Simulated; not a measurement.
# V_F (0) in a 64-atom cell of LiTaF6 (R-3), part 3 of 3

How does the lattice of LiTaF6 (R-3) respond to V_F at charge 0, and which states lie at the filling edge? The model is a cell of 64 host atoms with 1 F taken out.

Plane-wave PAW DFT, LDA, r2SCAN and PBEsol; relaxation and single points of a defect supercell.

So far. Step 3 (Single point on the relaxed structure): Under LDA at the first k-point of a 2×2×2 shifted mesh, the highest filled state is spin up, spread over 3 of 63 atoms, and the lowest empty one, 0.52 eV above it, is spin down, spread over 7 of 63 atoms. Step 5 (Levels and charges at this geometry, PBEsol): Under PBEsol at the zone centre alone, the highest filled state is spin up, spread over 3 of 63 atoms, and the lowest empty one, 0.73 eV above it, is spin down, spread over 8 of 63 atoms.

**6. A twin run**

Level of this step: plane-wave DFT, revPBE; single point of a neutral defect supercell on the structure relaxed with LDA, settings changed.

The same structure is run with another model, to see what that does to the forces and levels; the change is named below.

Contents of q0_M1.try1/input.yaml:

```yaml
crystal:
  lattice:
    - [5.026703, 2.90216836, 8.90921849]
    - [-5.026703, 2.90216836, 8.90921849]
    - [0.0, -5.80433663, 8.90921853]
  atoms:
    - { symbol: Li, position: [0.24986123, 0.24826689, 0.25118132] }
    - { symbol: Ta, position: [0.00084512, 0.00264201, 0.00199458] }
[... 9 atom lines left out ...]
    - { symbol: F, position: [0.12895493, 0.43428692, 0.81771095] }
    - { symbol: F, position: [0.45527487, 0.31124219, 0.61969962] }
[... 5 atom lines left out ...]
    - { symbol: F, position: [0.3319236, 0.63057775, 0.4254211] }
[... 5 atom lines left out ...]
    - { symbol: Li, position: [0.23529335, 0.76772403, 0.75247786] }
[... 1 atom line left out ...]
    - { symbol: F, position: [0.3232572, 0.6179021, 0.92116832] }
[... 1 atom line left out ...]
    - { symbol: F, position: [0.42997252, 0.81558679, 0.62491764] }
    - { symbol: F, position: [0.17664165, 0.87515704, 0.5677519] }
    - { symbol: F, position: [0.06948461, 0.67812066, 0.8747024] }
[... 11 atom lines left out ...]
    - { symbol: F, position: [0.62537506, 0.43760627, 0.81285383] }
[... 1 atom line left out ...]
    - { symbol: F, position: [0.67310439, 0.3842745, 0.58046452] }
[... 9 atom lines left out ...]
    - { symbol: F, position: [0.56311052, 0.67909379, 0.39617567] }
[... 1 atom line left out ...]
    - { symbol: Ta, position: [0.52851451, 0.48914584, 0.47233512] }
[... 5 atom lines left out ...]
    - { symbol: F, position: [0.56176627, 0.68178313, 0.8774065] }
  host:
    repeats: [2, 2, 2]
    atoms:
      - { symbol: Li, position: [0.5, 0.5, 0.5] }
      - { symbol: Ta, position: [0.0, 0.0, 0.0] }
      # ... 6 more atoms of the perfect host
basis:
  ecutwfc: 420
  xc_grid: 2
hamiltonian:
  xc: revpbe
kpoints:
  mp_grid: { grid: [1, 1, 1] }
magnetization:
  spin_polarized: true
  initial_magnetization: 1
  spin_locking: { lock_magnetization: hard }
scf:
  occupations: { method: fermi_dirac, width: 0.01 }
  algorithm: density_mixing
  max_iter: 60
output:
  forces: true
  eigenvalues: true
  charged_corrections:
    epsilon: 2.33
    static_epsilon: [6.24, 6.24, 6.42]
    defect_position: [0.377305, 0.569513, 0.675165]
```

The run is started by

```sh
> dft run input.yaml --threads 4 --pin off --max-ram 6594MiB --backend cpu --events-out ev --progress --plain --runs-dir out
```

Numbers of over 12 decimals in the logs are rounded to 6 here.

Log:

```text
[...]
Crystal: 63 atoms, lattice volume = 779.824 Å³
Basis set: ecut = 420 eV, 15251 PW (Γ), exchange–correlation on 144×144×144 points (8 copies of the dense FFT grid, shifted against one another)
Bands: 292, of which v1, the nominal top of the filled ones, is band 229 counted from 1 (228 counted from 0)
Symmetry: 1 space group operations
[...]
k-points: 1
[...]
Starting moments: Σ|m| = 1 μB on 63 of 63 sites
[...]
SCF iter   1: F=—  HF=-119273.351212 eV  |F-HF|=—  |Δ(HF+E_count)|=         —  Δρ=4.10e-2 (↑4.10e-2 ↓3.79e-2)  dr2=7.02e1  dr2_m=2.80e-1  M=1.000 μB ∫|m|=1.053 μB  β_m=0.30  ethr=3.10e-3  ⟨swp⟩=6.0  Hψ=1946  notcnv=0  defer=82
[...]
SCF iter  13: F=-119304.233946 eV  HF=-119304.233946 eV  |F-HF|=4.93e-9  |Δ(HF+E_count)|=   9.84e-9  Δρ=4.81e-7 (↑4.81e-7 ↓4.62e-7)  dr2=7.67e-9  dr2_m=2.31e-11  M=1.000 μB ∫|m|=1.057 μB  ethr=5.45e-12  ⟨swp⟩=9.0  Hψ=2426  notcnv=0
SCF 1 converged in 13 iterations: F = -119304.233946 eV  dr2 = 7.67e-9
[...]
SCF converged after 13 iterations
[...]
Magnetization: 1.0000 μB (229.0000 up, 228.0000 down)
Absolute magnetization: 1.0598 μB (∫|ρ↑−ρ↓|, with the PAW one-centre terms)
[...]
Per-site moments (μB) at R_I (Å): [(-1.0928779388873811e-6, 0.798064), (3.2806469235970945e-5, 0.779477), (-2.0124473468306756e-5, 0.781304), [... 60 left out ...]
Free energy (F): -119304.233946 eV
[...]
Internal energy: -119304.233946 eV  (E = F + TS)
E sigma→0 (E₀):  -119304.233946 eV
Fermi energy:    7.355882 (↑ 7.359469, ↓ 4.626183) eV
[...]
--- Forces (eV/Å), atoms counted from 1 ---
  atom   1  Li     0.01019890     0.00151984     0.01038402
  atom   2  Ta    -0.01180169     0.01112872     0.01811359
  [... 10 atoms left out ...]
  atom  13  F      0.31929146    -0.58191686    -0.30882660
  [... 5 atoms left out ...]
  atom  19  F     -0.66458562    -0.17090315    -0.24681622
  [... 5 atoms left out ...]
  atom  25  Li     0.10560192     0.02219012    -0.07825954
  [... 1 atom left out ...]
  atom  27  F     -0.44235530    -0.05464104    -0.40201701
  [... 1 atom left out ...]
  atom  29  F      0.36499946    -0.40272420    -0.35692257
  atom  30  F      0.55972126     0.06894622     0.26559086
  atom  31  F     -0.26951272     0.39908755     0.28402221
  [... 13 atoms left out ...]
  atom  45  F      0.46712907    -0.03271446     0.44928400
  [... 9 atoms left out ...]
  atom  55  F     -0.46564459     0.34798384     0.46564216
  [... 1 atom left out ...]
  atom  57  Ta    -0.07176498    -0.18581381     0.34395196
  [... 6 atoms left out ...]
  max |Σ_I F_I| component: 1.88e-5 eV/Å
--- Band table (eV) ---
[...]
```

Run time: 18 s. Hardware: 4 threads of Arm Neoverse V2, shared host; peak memory 1.6 GiB; 71 s of CPU time.

The change under test: scf.occupations.method = "fermi_dirac" (was "fixed"), scf.occupations.width = 0.01, scf.algorithm = "density_mixing" and hamiltonian.xc = "revpbe" (was "lda"). Keys that steer the run, such as step limits, occupations and the start, can differ too, as the input shows.

With another functional, other potentials or another cell content the total energies don't compare. The largest force component is 0.665 eV/Å, against 0.015 at the end of the first run.

From the caveats of place-levels on the LDA run of this state at a 2×2×2 shifted mesh, each cut to its opening words:

- charge 0 (1 μB): its displacements don't fall off away from the defect: farther atoms stand 0.055 Å off the host's places
- charge 0 (1 μB): it set out from the moments of a save, which an earlier run chose

Forces of up to 0.74 eV/Å remain, so this geometry is not at rest at this level.

**7. Outcome**

```json
{"charge": "0", "total moment": "1.00 μB, locked in the input", "energy gained in the first finished relaxation of this state as set up": "2.18 eV, from the randomly displaced start", "largest displacement from the ideal sites (LDA)": "0.51 Å", "atoms nearest to the centre (LDA)": "Li 2.11, Ta 2.18, F 2.56, F 2.57, F 2.60, F 2.66, F 2.70, F 2.70, F 2.70 Å", "highest filled state at the first k-point (LDA, 2×2×2 shifted mesh)": "spin up, spread over 3 of 63 atoms", "lowest empty state at the first k-point (LDA, 2×2×2 shifted mesh)": "0.52 eV above it, spin down, spread over 7 of 63 atoms", "largest contact hyperfine coupling (LDA, 2×2×2 shifted mesh)": "1913 MHz (181Ta, Ta57)", "highest filled state at the first k-point (PBEsol, zone centre alone)": "spin up, spread over 3 of 63 atoms", "lowest empty state at the first k-point (PBEsol, zone centre alone)": "0.73 eV above it, spin down, spread over 8 of 63 atoms"}
```

At charge 0 the cell relaxes by 2.18 eV from its start (a figure that depends in part on that start) in its first finished relaxation; after the last one (LDA) atoms stand up to 0.51 Å from the ideal sites; at the first k-point (LDA, 2×2×2 shifted mesh) the highest filled state is spread over 3 of 63 atoms and the lowest empty one lies 0.52 eV above it. place-levels (LDA) holds charge 0 at 1 μB, and puts (+1/0) at 5.75 eV and (0/−1) at 6.73 eV (with band filling) above the valence top, with a gap of 6.56 eV. The energy fell by 2.177 eV from the randomly displaced start; against the sites as typed, F35 ends farthest off, by 0.51 Å, once the mean shift is taken out. Under r2SCAN at the zone centre alone the largest force component on this structure is 0.44 eV/Å, so it isn't at rest in these settings. Keep in mind (LDA results): LDA makes the gap too small and tends to spread out bound carriers; spin–orbit coupling, which can matter with heavy atoms, is left out.

[Logs are printed without paths, hosts, clocks, repeated set-up lines and the standing remarks that a program may print on its own settings, such as how far it seeks lower states.]

[Hosts, paths, dates, database ids (printed as entryN), source tags and the programs' standing remarks are cut or masked in the printed files.]

[A defect's name tells the site on which it was built; relaxed atoms can leave that site.]

[For some hosts the program warned that the k-mesh of the response run may be too coarse for force constants and the static dielectric constant; such warnings are not shown here.]
